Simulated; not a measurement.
# BAs (F-43m): pressure against volume, fitted and tested on a withheld row

System: BAs (F-43m), 1 B and 1 As in the cell. From the study “BAs (F-43m): zone-centre modes under pressure”.

Method: DFT PBE, scalar-relativistic, plane waves, PAW; PAW set soft_1. Settings shared by all rows: cutoff 420 eV. Only the zone centre was solved, so an instability at another wavevector cannot show here.

Each row is one cell with its response, relaxed at fixed volume as far as symmetry leaves anything free; energies are extrapolated to zero smearing, and E0 is that at rest; shape and atoms are relaxed in each cell where symmetry leaves them free.

The table, with one value held back:

```
volume (Å³/atom)  pressure (GPa)
          12.514           17.16
          12.792           12.99
           13.07               ?
          13.349            5.83
          13.627            2.77
          13.766            1.35
          13.905            0.00
          14.183           -2.50
          14.461           -4.75
          14.739           -6.78
```

Q: What pressure should the row at volume = 13.07 Å³/atom hold? Fit a suitable law to the other rows.

**Law.** The bulk modulus is B = −dP/d ln V, and it changes with volume, so the pressure is fitted as a parabola in u = ln(V/13.766). In symbols, P = c0 + c1 u + c2 u², with pressure in GPa.

**Fit.** Least squares on 9 rows gives c0 = 1.3408, c1 = -138.119 and c2 = 287.696.

```
volume (Å³/atom)          u  computed     fit  computed − fit
          12.514  -0.095354     17.16  17.127           0.033
          12.792  -0.073382     12.99  13.025          -0.035
          13.349   -0.03076      5.83   5.862          -0.032
          13.627  -0.010149      2.77   2.772          -0.002
          13.766          0      1.35   1.341           0.009
          13.905   0.010047      0.00  -0.018           0.018
          14.183   0.029842     -2.50  -2.525           0.025
          14.461   0.049254     -4.75  -4.764           0.014
          14.739   0.068295     -6.78  -6.750          -0.030
```

At V = 13.766, where u = 0, the slope gives B = −dP/d ln V = 138 GPa. The fit crosses zero pressure at u = 0.00991, V = 13.9 Å³/atom.

**Prediction.** At volume = 13.07 Å³/atom, u = -0.051882, so the law predicts 9.281 GPa. The computed value is 9.23 GPa, 0.051 below the prediction (0.6 % of it). The row lies between fitted rows, so this is an interpolation. The miss is 2.1 times the rms residual of the fit, 0.025.

Wall times in the study that this comes from, which may hold more runs than are used here (PBE, BAs, 2 atoms, cutoff 420 eV), all on 4 threads of Arm Neoverse V1, shared host:

| run | k-mesh | runs | wall time |
| --- | --- | --- | --- |
| cell relaxation | 10×10×10 | 1 | 2.7 s |
| cell relaxation | 12×12×12 | 1 | 3.4 s |
| DFPT phonons and Raman tensors | 12×12×12 | 1 | 96 s |
| SCF | 12×12×12 | 9 | 0.88 to 1.1 s each |
| DFPT phonons | 12×12×12 | 9 | 24 to 26 s each |

[Logs are printed without paths, hosts, clocks, repeated set-up lines and the standing remarks that a program may print on its own settings, such as how far it seeks lower states.]

[Hosts, paths, dates, database ids (printed as entryN), source tags and the programs' standing remarks are cut or masked in the printed files.]
